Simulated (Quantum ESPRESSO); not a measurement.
# LaN: band edges, effective masses and transport, part 2 of 7

How do electrons and holes move in LaN? Find the band edges, their curvature and the transport coefficients against doping.

Quantum ESPRESSO 7.5; DFT LDA, scalar-relativistic, plane waves, GBRV ultrasoft pseudopotentials.

So far, gap on the ground-state mesh (eV): step 2 (a first look on a coarse mesh) 1.60.

### Step 3. Relaxing the structure

Band edges move by tens of meV for each per cent of volume, so cell and ions are relaxed before anything is read from the bands.

relax.in

```
&control
   calculation = 'vc-relax'
   prefix = 'x'
   outdir = './tmp'
   pseudo_dir = './pseudo'
   tprnfor = .true.
   tstress = .true.
   forc_conv_thr = 2.0d-05
   etot_conv_thr = 1.0d-07
   nstep = 40
/
&system
   ibrav = 0
   nat = 4
   ntyp = 2
   ecutwfc = 45.0
   ecutrho = 270.0
   occupations = 'fixed'
   nbnd = 18
/
&electrons
   conv_thr = 1.0d-11
   mixing_beta = 0.7
   electron_maxstep = 100
/
&ions
/
&cell
   press_conv_thr = 0.1
/
ATOMIC_SPECIES
 La    138.9055  La.upf
 N      14.0070  N.upf
CELL_PARAMETERS angstrom
     4.458485000    0.000000000    0.000000000
     0.000000000    4.458485000    0.000000000
     0.000000000    0.000000000    3.756109000
ATOMIC_POSITIONS crystal
 La     0.500000000   0.000000000   0.261490000
 La     0.000000000   0.500000000   0.738510000
 N      0.500000000   0.500000000   0.000000000
 N      0.000000000   0.000000000   0.000000000
K_POINTS automatic
 6 6 6 0 0 0
```

On the command line:

```
OMP_NUM_THREADS=1 mpirun -n 4 pw.x -nk 4 -in relax.in > relax.out
```

Log:

```text
[banner, memory and clock lines left out]
Program PWSCF v.7.5

     Message from routine setup:
     using ibrav=0 with symmetry is DISCOURAGED, use correct ibrav instead

     G-vector sticks info

     bravais-lattice index     =            0
     lattice parameter (alat)  =       8.4253  a.u.
     unit-cell volume          =     503.8594 (a.u.)^3
     number of atoms/cell      =            4
     number of atomic types    =            2
     number of electrons       =        32.00
     number of Kohn-Sham states=           18
     kinetic-energy cutoff     =      45.0000  Ry
     charge density cutoff     =     270.0000  Ry
     scf convergence threshold =      1.0E-11
     mixing beta               =       0.7000
     number of iterations used =            8  plain     mixing
     energy convergence thresh.=      1.0E-07
     force convergence thresh. =      2.0E-05
     press convergence thresh. =      1.0E-01
     Exchange-correlation= SLA  PZ   NOGX NOGC
                           (   1   1   0   0   0   0   0)
     nstep                     =           40

     celldm(1)=   8.425316  celldm(2)=   0.000000  celldm(3)=   0.000000
     celldm(4)=   0.000000  celldm(5)=   0.000000  celldm(6)=   0.000000

     crystal axes: (cart. coord. in units of alat)
               a(1) = (   1.000000   0.000000   0.000000 )
               a(2) = (   0.000000   1.000000   0.000000 )
               a(3) = (   0.000000   0.000000   0.842463 )

     reciprocal axes: (cart. coord. in units 2 pi/alat)
               b(1) = (  1.000000  0.000000  0.000000 )
               b(2) = (  0.000000  1.000000  0.000000 )
               b(3) = (  0.000000  0.000000  1.186996 )

     PseudoPot. # 1 for La read from file:
     ./pseudo/La.upf
     Pseudo is Ultrasoft + core correction, Zval = 11.0
     Using radial grid of  995 points,  8 beta functions with:
                l(1) =   0
                l(2) =   0
                l(3) =   1
                l(4) =   1
                l(5) =   2
                l(6) =   2
                l(7) =   3
                l(8) =   3
     Q(r) pseudized with  8 coefficients,  rinner =    1.700   1.700   1.700
                                                       1.700   1.700   1.700
                                                       1.700

     PseudoPot. # 2 for N  read from file:
     ./pseudo/N.upf
     Pseudo is Ultrasoft + core correction, Zval =  5.0
     Using radial grid of  729 points,  4 beta functions with:
                l(1) =   0
                l(2) =   0
                l(3) =   1
                l(4) =   1
     Q(r) pseudized with  8 coefficients,  rinner =    0.900   0.900   0.900

     atomic species   valence    mass     pseudopotential
     La               11.00   138.90550     La( 1.00)
     N                 5.00    14.00700     N ( 1.00)

     16 Sym. Ops., with inversion, found ( 8 have fractional translation)

   Cartesian axes

     site n.     atom                  positions (alat units)
         1        La     tau(   1) = (   0.5000000   0.0000000   0.2202957  )
         2        La     tau(   2) = (   0.0000000   0.5000000   0.6221674  )
         3        N      tau(   3) = (   0.5000000   0.5000000   0.0000000  )
         4        N      tau(   4) = (   0.0000000   0.0000000   0.0000000  )

     number of k points=    40
                       cart. coord. in units 2pi/alat
        k(    1) = (   0.0000000   0.0000000   0.0000000), wk =   0.0092593
        k(    2) = (   0.0000000   0.0000000   0.1978326), wk =   0.0185185
        k(    3) = (   0.0000000   0.0000000   0.3956652), wk =   0.0185185
        k(    4) = (   0.0000000   0.0000000  -0.5934978), wk =   0.0092593
        k(    5) = (   0.0000000   0.1666667   0.0000000), wk =   0.0370370
        k(    6) = (   0.0000000   0.1666667   0.1978326), wk =   0.0740741
        k(    7) = (   0.0000000   0.1666667   0.3956652), wk =   0.0740741
        k(    8) = (   0.0000000   0.1666667  -0.5934978), wk =   0.0370370
        k(    9) = (   0.0000000   0.3333333   0.0000000), wk =   0.0370370
        k(   10) = (   0.0000000   0.3333333   0.1978326), wk =   0.0740741
        k(   11) = (   0.0000000   0.3333333   0.3956652), wk =   0.0740741
        k(   12) = (   0.0000000   0.3333333  -0.5934978), wk =   0.0370370
        k(   13) = (   0.0000000  -0.5000000   0.0000000), wk =   0.0185185
        k(   14) = (   0.0000000  -0.5000000   0.1978326), wk =   0.0370370
        k(   15) = (   0.0000000  -0.5000000   0.3956652), wk =   0.0370370
        k(   16) = (   0.0000000  -0.5000000  -0.5934978), wk =   0.0185185
[...]
Dense  grid:    37713 G-vectors     FFT dimensions: (  48,  48,  40)

     Smooth grid:    20515 G-vectors     FFT dimensions: (  36,  36,  32)

     Check: negative core charge=   -0.000002

     Initial potential from superposition of free atoms

     starting charge      31.9427, renormalised to      32.0000

     negative rho (up, down):  1.639E-01 0.000E+00
     Starting wfcs are   48 randomized atomic wfcs

     per-process dynamical memory:    51.5 Mb

     Self-consistent Calculation

     iteration #  1     ecut=    45.00 Ry     beta= 0.70
     Davidson diagonalization with overlap
     ethr =  1.00E-02,  avg # of iterations =  2.0

     negative rho (up, down):  1.562E-01 0.000E+00

     total energy              =    -243.94299721 Ry
     estimated scf accuracy    <       1.99912359 Ry

     iteration #  2     ecut=    45.00 Ry     beta= 0.70
     Davidson diagonalization with overlap
     ethr =  6.25E-03,  avg # of iterations =  5.4

     negative rho (up, down):  7.428E-02 0.000E+00

     total energy              =    -243.53955640 Ry
     estimated scf accuracy    <       9.94591475 Ry

     iteration #  3     ecut=    45.00 Ry     beta= 0.70
     Davidson diagonalization with overlap
     ethr =  6.25E-03,  avg # of iterations =  4.4

     negative rho (up, down):  9.138E-02 0.000E+00

     total energy              =    -245.07906878 Ry
     estimated scf accuracy    <       0.08085433 Ry

     iteration #  4     ecut=    45.00 Ry     beta= 0.70
     Davidson diagonalization with overlap
     ethr =  2.53E-04,  avg # of iterations =  5.0

     negative rho (up, down):  9.956E-02 0.000E+00

     total energy              =    -245.09584731 Ry
     estimated scf accuracy    <       0.03212131 Ry

     iteration #  5     ecut=    45.00 Ry     beta= 0.70
     Davidson diagonalization with overlap
     ethr =  1.00E-04,  avg # of iterations =  4.5

     negative rho (up, down):  1.054E-01 0.000E+00

     total energy              =    -245.10534570 Ry
[...]
k(   38) = (  -0.5113780  -0.5113780   0.2093184), wk =   0.0185185
        k(   39) = (  -0.5113780  -0.5113780   0.4186368), wk =   0.0185185
        k(   40) = (  -0.5113780  -0.5113780  -0.6279552), wk =   0.0092593

     Dense  grid:    34155 G-vectors     FFT dimensions: (  48,  48,  36)

     Smooth grid:    18601 G-vectors     FFT dimensions: (  36,  36,  30)

     Check: negative core charge=   -0.000002

     Initial potential from superposition of free atoms

     starting charge      31.9427, renormalised to      32.0000

[...]
Starting wfcs are   48 randomized atomic wfcs

     per-process dynamical memory:    49.0 Mb

     Self-consistent Calculation

[...]
c_bands:  1 eigenvalues not converged
     c_bands:  1 eigenvalues not converged
[...]
total energy              =    -245.11500402 Ry
[...]
iteration # 12     ecut=    45.00 Ry     beta= 0.70
     Davidson diagonalization with overlap
     ethr =  1.76E-09,  avg # of iterations =  3.1

[...]
total energy              =    -245.11500407 Ry
     estimated scf accuracy    <       0.00000011 Ry

     iteration # 13     ecut=    45.00 Ry     beta= 0.70
     Davidson diagonalization with overlap
     ethr =  3.43E-10,  avg # of iterations =  4.1

[...]
total energy              =    -245.11500411 Ry
     estimated scf accuracy    <          6.7E-11 Ry

     iteration # 14     ecut=    45.00 Ry     beta= 0.70
     Davidson diagonalization with overlap
     ethr =  2.09E-13,  avg # of iterations = 11.6

     negative rho (up, down):  1.027E-01 0.000E+00

     total energy              =    -245.11500411 Ry
     estimated scf accuracy    <          1.2E-09 Ry

     iteration # 15     ecut=    45.00 Ry     beta= 0.70
     Davidson diagonalization with overlap
     ethr =  2.09E-13,  avg # of iterations =  5.0

     negative rho (up, down):  1.027E-01 0.000E+00

     total energy              =    -245.11500411 Ry
     estimated scf accuracy    <          6.3E-11 Ry

     iteration # 16     ecut=    45.00 Ry     beta= 0.70
     Davidson diagonalization with overlap
     ethr =  1.97E-13,  avg # of iterations =  4.3

     negative rho (up, down):  1.027E-01 0.000E+00

     total energy              =    -245.11500411 Ry
     estimated scf accuracy    <          1.4E-10 Ry

     iteration # 17     ecut=    45.00 Ry     beta= 0.70
     Davidson diagonalization with overlap
     ethr =  1.97E-13,  avg # of iterations =  2.8

     negative rho (up, down):  1.027E-01 0.000E+00

     total energy              =    -245.11500411 Ry
     estimated scf accuracy    <          3.6E-11 Ry

     iteration # 18     ecut=    45.00 Ry     beta= 0.70
     Davidson diagonalization with overlap
     ethr =  1.13E-13,  avg # of iterations =  4.0

     negative rho (up, down):  1.027E-01 0.000E+00

     total energy              =    -245.11500411 Ry
     estimated scf accuracy    <          7.4E-13 Ry

     iteration # 19     ecut=    45.00 Ry     beta= 0.70
     Davidson diagonalization with overlap
     ethr =  1.00E-13,  avg # of iterations =  1.0

     negative rho (up, down):  1.027E-01 0.000E+00

     End of self-consistent calculation

[...]
k = 0.0000 0.0000-0.6280 (  2318 PWs)   bands (ev):

[...]
k = 0.0000 0.1705-0.6280 (  2308 PWs)   bands (ev):

[...]
k = 0.0000 0.3409-0.6280 (  2316 PWs)   bands (ev):

[...]
k = 0.0000-0.5114 0.2093 (  2300 PWs)   bands (ev):

[...]
k = 0.0000-0.5114 0.4186 (  2328 PWs)   bands (ev):

[...]
k = 0.0000-0.5114-0.6280 (  2356 PWs)   bands (ev):

[...]
k = 0.1705 0.1705 0.2093 (  2322 PWs)   bands (ev):

[...]
k = 0.1705 0.1705 0.4186 (  2314 PWs)   bands (ev):

[...]
k = 0.1705 0.1705-0.6280 (  2316 PWs)   bands (ev):

[...]
k = 0.1705 0.3409 0.0000 (  2317 PWs)   bands (ev):

[...]
k = 0.1705 0.3409 0.2093 (  2316 PWs)   bands (ev):

[...]
k = 0.1705 0.3409 0.4186 (  2317 PWs)   bands (ev):

[...]
k = 0.1705 0.3409-0.6280 (  2320 PWs)   bands (ev):

[...]
k = 0.1705-0.5114 0.0000 (  2308 PWs)   bands (ev):

[...]
k = 0.1705-0.5114 0.2093 (  2306 PWs)   bands (ev):

[...]
k = 0.1705-0.5114 0.4186 (  2328 PWs)   bands (ev):

[...]
k = 0.1705-0.5114-0.6280 (  2344 PWs)   bands (ev):

[...]
k = 0.3409 0.3409 0.0000 (  2316 PWs)   bands (ev):

[...]
k = 0.3409 0.3409 0.2093 (  2321 PWs)   bands (ev):

[...]
k = 0.3409 0.3409 0.4186 (  2330 PWs)   bands (ev):

[...]
k = 0.3409 0.3409-0.6280 (  2320 PWs)   bands (ev):

[...]
k = 0.3409-0.5114 0.0000 (  2328 PWs)   bands (ev):

[...]
15.3078  15.3078

          k = 0.3409-0.5114 0.2093 (  2318 PWs)   bands (ev):

[...]
15.7215  15.7215

          k = 0.3409-0.5114 0.4186 (  2328 PWs)   bands (ev):

[...]
16.1929  16.1930

          k = 0.3409-0.5114-0.6280 (  2324 PWs)   bands (ev):

[...]
16.2690  16.2690

          k =-0.5114-0.5114 0.0000 (  2320 PWs)   bands (ev):

   -17.8399 -17.8399  -3.9929  -3.9929  -1.1514  -1.1514  -0.7792  -0.7792
     3.7523   3.7523   9.9866   9.9866  11.7660  11.7660  12.5435  12.5435
    15.1746  15.1746

          k =-0.5114-0.5114 0.2093 (  2304 PWs)   bands (ev):

   -17.8077 -17.8077  -3.8093  -3.8093  -1.5088  -1.5088  -0.9974  -0.9974
     3.7265   3.7265  10.4737  10.4737  11.8268  11.8268  12.3603  12.3603
    15.6794  15.6794

          k =-0.5114-0.5114 0.4186 (  2352 PWs)   bands (ev):

   -17.7422 -17.7422  -3.3020  -3.3020  -2.1476  -2.1476  -1.5865  -1.5865
     3.6943   3.6943  11.3177  11.3177  11.9539  11.9539  12.1512  12.1512
    16.4431  16.4433

          k =-0.5114-0.5114-0.6280 (  2328 PWs)   bands (ev):

   -17.7088 -17.7088  -2.7898  -2.7898  -2.4379  -2.4379  -2.1449  -2.1449
     3.6872   3.6872  11.6978  11.6978  12.0206  12.0206  12.0973  12.0973
    16.2831  16.2831

     highest occupied, lowest unoccupied level (ev):    13.3071   14.4836

!    total energy              =    -245.11500411 Ry
     estimated scf accuracy    <          6.1E-14 Ry

     The total energy is the sum of the following terms:
     one-electron contribution =       7.41847296 Ry
     hartree contribution      =      17.91512675 Ry
     xc contribution           =    -108.88922430 Ry
     ewald contribution        =    -161.55937951 Ry

     convergence has been achieved in  19 iterations

     negative rho (up, down):  1.027E-01 0.000E+00

     Forces acting on atoms (cartesian axes, Ry/au):

     atom    1 type  1   force =     0.00000000    0.00000000    0.00001156
     atom    2 type  1   force =     0.00000000    0.00000000   -0.00001156
     atom    3 type  2   force =     0.00000000    0.00000000    0.00000000
     atom    4 type  2   force =     0.00000000    0.00000000    0.00000000

     Total force =     0.000016     Total SCF correction =     0.000000

     Computing stress (Cartesian axis) and pressure

     negative rho (up, down):  1.027E-01 0.000E+00
          total   stress  (Ry/bohr**3)                   (kbar)     P=        0.45
   0.00000284   0.00000000   0.00000000            0.42        0.00        0.00
   0.00000000   0.00000284   0.00000000            0.00        0.42        0.00
   0.00000000   0.00000000   0.00000353            0.00        0.00        0.52

     XML data file, charge density, pseudopotentials, collected wavefunctions
```

Wall time 2.6 min (4 MPI ranks of Intel Xeon Platinum 8488C (Sapphire Rapids), shared host); peak memory 0.18 GiB; 10 min of CPU time.

Step by step:

```csv
step,energy less that of the first step (eV),largest force (eV/Å),volume (Å³)
1,0.0000,0.2211,74.66
2,-0.0661,0.2168,72.30
3,-0.0836,0.4287,70.66
4,-0.0938,0.4144,69.84
5,-0.1063,0.3180,69.03
6,-0.1194,0.1354,68.07
7,-0.1254,0.0353,67.42
8,-0.1269,0.0625,67.42
9,-0.1277,0.0437,67.48
10,-0.1279,0.0160,67.48
11,-0.1279,0.0010,67.47
12,-0.1279,0.0000,67.46
13,-0.1256,0.0003,67.46
```

| conventional cell, symmetrised | before | after | change |
| --- | --- | --- | --- |
| a (Å) | 4.458 | 4.359 | -2.2 % |
| b (Å) | 4.458 | 4.359 | -2.2 % |
| c (Å) | 3.756 | 3.550 | -5.5 % |
| volume (Å³/atom) | 18.67 | 16.87 | -9.6 % |

The atoms that moved most (Å, as changes of fractional coordinates times the final cell):

| atom | dx | dy | dz | length |
| --- | --- | --- | --- | --- |
| La1 | 0.000 | 0.000 | 0.082 | 0.082 |
| La2 | 0.000 | 0.000 | -0.082 | 0.082 |

This step gave:

```yaml
free_energy: -3334.9595 eV
energy_per_atom: -833.7399 eV
volume_per_atom: 16.87 Å³
pressure: 0.04533 GPa
gap_on_the_ground_state_mesh: 1.176 eV
```

The relaxation ends with a largest force of 3.0e-4 eV/Å.

(Continued in part 3 of 7.)

[Launcher and loader lines and one remark on files are left out of these logs.]

[Logs are printed without paths, hosts, clocks, repeated set-up lines and the standing remarks that a program may print on its own settings, such as how far it seeks lower states.]

[Hosts, paths, dates, database ids (printed as entryN), source tags and the programs' standing remarks are cut or masked in the printed files.]
